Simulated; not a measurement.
# V_C (−2) in a 54-atom cell of SiC (F-43m), part 2 of 2

One charge state (−2) of a vacancy in SiC (F-43m), run in a cell of 54 host atoms with 1 C taken out.

Plane-wave PAW DFT, r2SCAN; relaxation and single points of a defect supercell at fixed charge in a uniform background.

So far: The structure; Relaxation, r2SCAN.

**3. Single point on the relaxed structure**

Level of this step: plane-wave PAW DFT, r2SCAN; single point of a charged defect supercell on the structure relaxed with r2SCAN.

This run also reports how far each state near the gap is spread, and the spin density at the nuclei.

Contents of qm2_M2.point/input.yaml:

```yaml
crystal:
  checkpoint: "../qm2_M2.relax.run"
  host: checkpoint
total_charge: -2
basis:
  ecutwfc: 500
  xc_grid: 2
hamiltonian:
  xc: r2scan
kpoints:
  mp_grid: { grid: [2, 2, 2], shift: [0.5, 0.5, 0.5] }
magnetization:
  spin_polarized: true
  initial_magnetization: 2
  spin_locking: { lock_magnetization: hard }
scf:
  occupations: { method: fixed }
  max_iter: 100
output:
  forces: true
  eigenvalues: true
  charged_corrections:
    epsilon: 7.01
    static_epsilon: 10.34
    defect_position: [0.416667, 0.416667, 0.416667]
  eigenstates: { localisation: true }
  populations: true
  efg: {}
  band_densities: [{ bands: [v1, v1] }, { bands: [c1, c1] }]
  write_density: true
  write_potential: true
  volumetric_format: npy
  elf: true
checkpoint:
  read: "../qm2_M2.relax.run"
  write: "../qm2_M2.point.run"
  compress: false
  write_wavefunctions: false
  write_every: 100000
```

Started as:

```
> dft run input.yaml --threads 4 --pin off --max-ram 7536MiB --backend cpu --events-out ev --progress --plain --runs-dir out
```

Numbers of over 12 decimals in the logs are rounded to 6 here.

The program printed:

```text
[...]
Warning: at least one further symmetry operation maps every atom of the structure, as the run holds it, onto an atom to within 3.88e-5 (fractional), and is not used: no operation is sought that the atoms, as the run holds them, miss by more than 2.00e-5, [...]
[...]
crystal.checkpoint: the structure is that of <dir>, a `relax` run, at its step 13: its result, under r2scan at a charge of -2 e; 53 atoms read, 0 with a starting moment; crystal.structure_sha256 for this input is
[...]
Crystal: 53 atoms, lattice volume = 558.130 Å³
Basis set: ecut = 500 eV, 14163 PW (Γ), exchange–correlation on 144×144×144 points (8 copies of the dense FFT grid, shifted against one another)
Bands: 161, of which v1, the nominal top of the filled ones, is band 107 counted from 1 (106 counted from 0)
Symmetry: 1 space group operations
[...]
k-points: 4 of 8 (time reversal used)
[...]
Stability of the state it starts from, as read at its close in the collinear treatment: not read, because the mixer in use, unlike msr1, does not test its closes by its own steps (another_mixer); its run was given moments
Starting moments: Σ|m| = 2 μB on 53 of 53 sites; this step starts from the density that it was given
[...]
SCF iter   1: F=—  HF=-23786.595344 eV  |F-HF|=—  |Δ(HF+E_count)|=         —  Δρ=3.66e-7 (↑3.66e-7 ↓3.44e-7)  dr2=2.36e-9  dr2_τ=1.00e-11  dr2_m=1.68e-11  M=2.000 μB ∫|m|=2.097 μB  β_m=1.20  ethr=3.49e-12  ⟨swp⟩=3.5  Hψ=3037  notcnv=0
[...]
SCF iter   2: F=-23786.595344 eV  HF=-23786.595344 eV  |F-HF|=5.02e-10  |Δ(HF+E_count)|=  4.91e-10  Δρ=2.69e-7 (↑2.69e-7 ↓2.63e-7)  dr2=1.27e-9  dr2_τ=5.57e-12  dr2_m=2.04e-12  M=2.000 μB ∫|m|=2.097 μB  ethr=1.10e-12  ⟨swp⟩=6.0  Hψ=5342  notcnv=0
SCF 1 converged in 2 iterations: F = -23786.595344 eV  dr2 = 1.27e-9
[...]
this state was not tested for a lower state beside it, because the mixer in use, unlike msr1, does not test its closes by its own steps (another_mixer; see scf.mixing.algorithm and scf.lower_state_search)
SCF converged after 2 iterations
Magnetization: 2.0000 μB (108.0000 up, 106.0000 down)
Absolute magnetization: 2.1003 μB (∫|ρ↑−ρ↓|, with the PAW one-centre terms)
[...]
Per-site moments (μB) at R_I (Å): [(0.000400019, 0.777909), (-0.000775799, 0.777909), (0.00408584, 0.770013), [... 50 left out ...]
Free energy (F): -23786.595344 eV
[...]
Internal energy: -23786.595344 eV  (E = F + TS)
E sigma→0 (E₀):  -23786.595344 eV
Fermi energy:    11.366325 (↑ 11.372200, ↓ 11.198998) eV
[...]
--- Forces (eV/Å), atoms counted from 1 ---
  atom   1  Si    -0.00291366    -0.00422327    -0.00452626
  atom   2  C      0.00102902    -0.00058677     0.00037316
  [... 7 atoms left out ...]
  atom  10  C     -0.00360138     0.00153650     0.00111807
  [... 11 atoms left out ...]
  atom  22  C     -0.00012809    -0.00254265     0.00274198
  [... 1 atom left out ...]
  atom  24  C     -0.00106024     0.00437134    -0.00312404
  [... 1 atom left out ...]
  atom  26  C      0.00042348     0.00286267    -0.00146352
  atom  27  Si     0.00202461    -0.01177981    -0.00872523
  atom  28  Si    -0.00331775    -0.00123318     0.00581651
  [... 2 atoms left out ...]
  atom  31  C     -0.00181533    -0.00277763     0.00450467
  atom  32  Si    -0.00359667     0.00426861    -0.00146263
  [... 11 atoms left out ...]
  atom  44  Si     0.00943042     0.00622967     0.00614149
  atom  45  C      0.00122134     0.00063362     0.00127281
  [... 8 atoms left out ...]
  max |Σ_I F_I| component: 5.09e-4 eV/Å
--- PAW observables at the nuclei: V_zz in 10²¹ V/m², potentials from the cell's mean, atoms counted from 1 ---
  [... 18 lines on atoms farther from the defect left out ...]
  atom  10  C  V_zz =    +0.808666   η = 0.2361   by run symmetry: allowed
            electrostatic potential = -418.379842 V   contact ρ = 865.012548 e/Å³   contact ρ_s (e/Å³): all electrons +0.553459, valence +0.563681
  [... 22 lines on atoms farther from the defect left out ...]
  atom  22  C  V_zz =    -0.255137   η = 0.4195   by run symmetry: allowed
[...]
atom  24  C  V_zz =    +0.417412   η = 0.4457   by run symmetry: allowed
[...]
atom  26  C  V_zz =    -0.254782   η = 0.4200   by run symmetry: allowed
[...]
atom  27  Si V_zz =    +1.102317   η = 0.1852   by run symmetry: allowed
[...]
atom  28  Si V_zz =    -1.299790   η = 0.9279   by run symmetry: allowed
[...]
atom  31  C  V_zz =    +0.417501   η = 0.4460   by run symmetry: allowed
[...]
atom  32  Si V_zz =    -1.301118   η = 0.9279   by run symmetry: allowed
[...]
atom  44  Si V_zz =    +1.714341   η = 0.7139   by run symmetry: allowed
[...]
atom  45  C  V_zz =    +0.811565   η = 0.1887   by run symmetry: allowed
[...]
--- Charged-cell corrections in eV (Makov–Payne, q = -2.000 e, ε = 7.010 of the electrons, 10.340 with the ions) ---
[...]
E_corr1          = +1.441202  (monopole, q²α_M/2εL)
  F Makov-Payne    = n/a  (the rows are of the electrons' constant alone; dft place-levels tells what screens the charge)
[...]
--- Band table (eV; the first three rows and the last of 8) ---
[...]
[... further k-points left out ...]
--- Löwdin populations: 53 sites ---
  site symbol       q [e]    m [muB]
     0     Si      2.9251     0.0024
     1      C      5.0387    -0.0001
  [... 7 atoms left out ...]
     9      C      5.0090     0.0620
  [... 11 atoms left out ...]
    21      C      5.0292     0.0328
  [... 1 atom left out ...]
    23      C      5.0127     0.0661
  [... 1 atom left out ...]
    25      C      5.0291     0.0328
    26     Si      3.3925     0.3033
    27     Si      3.3949     0.3078
  [... 2 atoms left out ...]
    30      C      5.0126     0.0660
    31     Si      3.3949     0.3078
  [... 11 atoms left out ...]
    43     Si      3.3922     0.2912
    44      C      5.0045     0.0503
  [... 8 atoms left out ...]
  spilling = 0.011103 (of n_electrons = 214.000000)
--- Band densities, each state counted as filled ---
  window                                       electrons  max residual (eV)  cut levels
  bands: [v1, v1]                    1.000000 + 1.000000             6.6e-6           0
  bands: [c1, c1]                    1.000000 + 1.000000             1.3e-5           0
```

The job ended after 61 s (4 threads of Arm Neoverse V1, shared host; peak memory 2.7 GiB).

From eigenstates.tsv, first k-point; energies on the run's zero. The participation number counts the atoms that a state is spread over, of 53; bands count from 0.

```csv
spin,band,energy (eV),occupation,participation,largest share on,share
down,100,8.411,1.00,33.8,C31,0.05
down,101,8.578,1.00,30.7,C53,0.07
down,102,8.637,1.00,27.8,C10,0.08
down,103,8.986,1.00,35.1,C10,0.04
down,104,9.002,1.00,34.1,C10,0.05
down,105,11.199,1.00,13.2,Si27,0.16
down,106,11.960,0.00,44.5,Si27,0.06
down,107,12.102,0.00,48.8,Si13,0.03
down,108,12.127,0.00,35.6,Si44,0.09
down,109,12.439,0.00,27.5,Si27,0.12
down,110,12.512,0.00,16.2,Si28,0.14
up,102,8.585,1.00,29.1,C10,0.08
up,103,8.944,1.00,34.2,C41,0.04
up,104,8.963,1.00,34.3,C6,0.04
up,105,10.890,1.00,11.3,Si27,0.21
up,106,11.269,1.00,10.3,Si44,0.23
up,107,11.372,1.00,10.1,Si32,0.18
up,108,11.908,0.00,43.6,Si28,0.05
up,109,11.986,0.00,47.7,Si44,0.04
up,110,12.239,0.00,46.9,Si27,0.04
up,111,12.714,0.00,47.8,Si28,0.04
up,112,12.776,0.00,49.3,Si44,0.04
```

Under r2SCAN at the first k-point of a 2×2×2 shifted mesh, the highest filled state is spin up, spread over 10 of 53 atoms, and the lowest empty one, 0.54 eV above it, is spin up, spread over 44 of 53 atoms.

Valence electrons by atom (Löwdin), nearest atoms first, with the excess over far atoms of the same element, which can also hold differences between inequivalent host sites (the log counts sites from 0):

```csv
atom,distance from the centre (Å),electrons,excess
Si27,1.68,3.393,0.467
Si44,1.73,3.392,0.467
Si28,1.75,3.395,0.469
Si32,1.75,3.395,0.469
C10,3.04,5.009,-0.029
C45,3.04,5.004,-0.033
C24,3.06,5.013,-0.025
C31,3.06,5.013,-0.025
```

The largest moments in the atoms' spheres: Si32 0.07, Si28 0.07, Si27 0.07, Si44 0.07, C24 0.05, C31 0.05 μB.

Contact couplings A = (2/3) μ0 ge μB gN μN ρs / (2S h), for each element's most abundant magnetic isotope:

```csv
atom,isotope,distance from the centre (Å),contact spin density (e/Å³),A (MHz)
Si27,29Si,1.68,2.80,-184.2
Si32,29Si,1.75,2.73,-179.5
Si28,29Si,1.75,2.73,-179.5
Si44,29Si,1.73,2.63,-173.0
C10,13C,3.04,0.553,46.1
C45,13C,3.04,0.431,35.9
C24,13C,3.06,0.383,31.9
C31,13C,3.06,0.383,31.9
Si9,29Si,4.74,0.385,-25.3
Si19,29Si,4.75,0.296,-19.5
```

Spin density in the ac plane at fractional y = 0.417, through the centre, with atoms of C within 0.45 Å of it.

Ten even steps from '0' (-0.01 e/Å³) to '9' (0.11 e/Å³), each cell a mean:
```
00000001111111000000111111
11000000111111000000011111
11000000111111000000000011
22100000111110000000000001
23110001112110000011000001
12221111112110000000000000
11342110112211000000000000
11121100001111110000000000
11100011111000011000000000
00000123233210001000000000
01000134545421000100000000
01100134433443100110111111
11220135420234310121111111
22352036630036631143322222
22254026972026972135222233
21123114895115994113211222
11011101477323684101110111
10001100134322343100110001
00000110001111111000110000
00000001111000000111100000
00000000123210000133100000
00000000012211000133110000
00000000011211000111321000
00000000111211000001222100
```
Columns run along a (9.2 Å), rows up along c (9.2 Å). Atoms in or near the plane, at fractional coordinates: C at (0.08, 0.08), C at (0.09, 0.42), C at (0.08, 0.75), C at (0.42, 0.08), C at (0.42, 0.75), C at (0.75, 0.08), C at (0.75, 0.42), C at (0.75, 0.75).

ELF in the ac plane at fractional y = 0.417, through the centre, with atoms of C within 0.45 Å of it. It is the smooth field of the valence electrons, not physical close to the nuclei.

Values, 13 rows by 16 columns, each cell a mean:
```
0.45 0.55 0.50 0.53 0.37 0.39 0.56 0.52 0.55 0.48 0.31 0.53 0.57 0.53 0.54 0.33
0.83 0.61 0.20 0.09 0.43 0.81 0.73 0.33 0.10 0.25 0.71 0.79 0.45 0.12 0.15 0.61
0.66 0.51 0.61 0.26 0.42 0.72 0.51 0.60 0.39 0.27 0.67 0.61 0.58 0.49 0.21 0.58
0.80 0.40 0.71 0.74 0.44 0.78 0.54 0.52 0.82 0.52 0.69 0.69 0.36 0.80 0.64 0.56
0.54 0.69 0.63 0.71 0.40 0.45 0.71 0.64 0.71 0.53 0.31 0.66 0.69 0.70 0.69 0.28
0.71 0.48 0.18 0.26 0.59 0.72 0.68 0.38 0.16 0.30 0.66 0.65 0.35 0.17 0.22 0.53
0.77 0.71 0.46 0.21 0.41 0.59 0.58 0.41 0.21 0.28 0.70 0.76 0.64 0.30 0.15 0.53
0.71 0.24 0.62 0.67 0.57 0.54 0.32 0.32 0.55 0.57 0.73 0.49 0.32 0.74 0.51 0.59
0.71 0.76 0.72 0.79 0.58 0.53 0.64 0.54 0.72 0.59 0.57 0.77 0.69 0.80 0.74 0.35
0.54 0.45 0.34 0.29 0.36 0.53 0.59 0.53 0.53 0.53 0.50 0.48 0.34 0.33 0.35 0.44
0.85 0.72 0.31 0.08 0.36 0.78 0.80 0.48 0.15 0.26 0.70 0.82 0.56 0.17 0.12 0.59
0.65 0.30 0.66 0.45 0.45 0.73 0.38 0.54 0.54 0.30 0.66 0.52 0.42 0.67 0.35 0.59
0.83 0.61 0.72 0.83 0.45 0.74 0.71 0.59 0.85 0.59 0.60 0.81 0.53 0.81 0.74 0.45
```
Columns run along a (9.2 Å), rows up along c (9.2 Å). Atoms in or near the plane, at fractional coordinates: C at (0.08, 0.08), C at (0.09, 0.42), C at (0.08, 0.75), C at (0.42, 0.08), C at (0.42, 0.75), C at (0.75, 0.08), C at (0.75, 0.42), C at (0.75, 0.75).

Electrostatic potential energy in the ac plane at fractional y = 0.417, through the centre, with atoms of C within 0.45 Å of it. With pseudopotentials it is smooth inside the atoms' cores, unlike the true potential.

Values in eV, 13 rows by 16 columns, each cell a mean:
```
-13   6  10   7 -10 -18   1   9   9  -3 -21  -6   8  10   4 -17
  0   6  12  12   9   2   3  10  12  10   3   1   9  12  11   6
-20 -30   3  11  11  -4 -34  -8  10  11   5 -26 -18   9  11   9
 -7 -40 -18   4  -2  -1 -30 -34   2  -1   0 -19 -44  -7   2  -2
-12   4   6   3 -23 -24   0   5   6  -9 -22  -3   3   6   0 -22
 -5   5  12  11   0 -14  -2  10  12   7  -4  -1   9  12  10   0
 -6 -11   9  12  11  10  10  12  12  12   5 -13  -1  11  12  10
-11 -51 -20   8   4   7  12  12   8   5   4 -34 -45  -1   5   5
 -6  -4  -5   6  -9 -19   1  11   5 -14 -10   2  -9   2  -2 -19
-10   6  12  12   4 -11  -5   9  10  -2 -12   2  11  12   7  -8
 -1   2  11  13  12   5   0   9  12  11   6   1   8  12  12   9
-20 -46  -7   9   8  -4 -44 -22   8   8   5 -33 -36   3   9   8
 -3 -23 -15   2 -10  -5 -16 -26   1  -6  -8  -8 -30  -6  -1 -11
```
Columns run along a (9.2 Å; values clipped at the 3rd and 97th percentile), rows up along c (9.2 Å). Atoms in or near the plane, at fractional coordinates: C at (0.08, 0.08), C at (0.09, 0.42), C at (0.08, 0.75), C at (0.42, 0.08), C at (0.42, 0.75), C at (0.75, 0.08), C at (0.75, 0.42), C at (0.75, 0.75).

From the caveats of place-levels on the r2SCAN run of this state at a 2×2×2 shifted mesh, each cut to its opening words:

- charge −2 (2 μB): it parts from the run that its charge is read beside by 2 carriers, of which the mean alone is read, by its potential at epsilon 7.01, taken for that of held [...]
- charge −2 (2 μB): its alignment with the host at atomic sites is doubtful: the mean over the far sites moves by +0.1372 eV from their farther parts to their nearer, more than [...]
- charge −2 (2 μB): flagged: stability check not made

**4. Outcome**

```
charge                                                                 : −2
total moment                                                           : 2.00 μB, locked in the input
energy over the lowest state of this charge, uncorrected               : 0.21 eV
energy gained in the first finished relaxation of this state as set up : 2.04 eV, from the randomly displaced start
largest displacement from the ideal sites                              : 0.23 Å
atoms nearest to the centre                                            : Si 1.68, Si 1.73, Si 1.75, Si 1.75, C 3.04, C 3.04, C 3.06, C 3.06, C 3.09, C 3.09, C 3.10, C 3.10 Å
highest filled state at the first k-point                              : spin up, spread over 10 of 53 atoms
lowest empty state at the first k-point                                : 0.54 eV above it, spin up, spread over 44 of 53 atoms
```

**Reading.** At charge −2 the cell relaxes by 2.04 eV from its start (a figure that depends in part on that start) in its first finished relaxation; after the last one (r2SCAN) atoms stand up to 0.23 Å from the ideal sites; at the first k-point the highest filled state is spread over 10 of 53 atoms and the lowest empty one lies 0.54 eV above it. place-levels (r2SCAN) holds charge −2 at 0 μB (lowest) and 2 μB (0.18 eV over the lowest), and puts (0/−2) at 2.16 eV (with band filling) above the valence top, with a gap of 1.71 eV. Another run of this charge, with another spin or start, lies 0.21 eV lower under r2SCAN at a 2×2×2 shifted mesh, so this is not the ground state. The energy fell by 2.043 eV from the randomly displaced start; against the sites as typed, Si27 ends farthest off, by 0.23 Å, once the mean shift is taken out. Limits: r2SCAN makes the gap too small and tends to spread out bound carriers.

[Logs are printed without paths, hosts, clocks, repeated set-up lines and the standing remarks that a program may print on its own settings, such as how far it seeks lower states.]

[Hosts, paths, dates, database ids (printed as entryN), source tags and the programs' standing remarks are cut or masked in the printed files.]

[A defect's name tells the site on which it was built; relaxed atoms can leave that site.]

[For some hosts the program warned that the k-mesh of the response run may be too coarse for force constants and the static dielectric constant; such warnings are not shown here.]
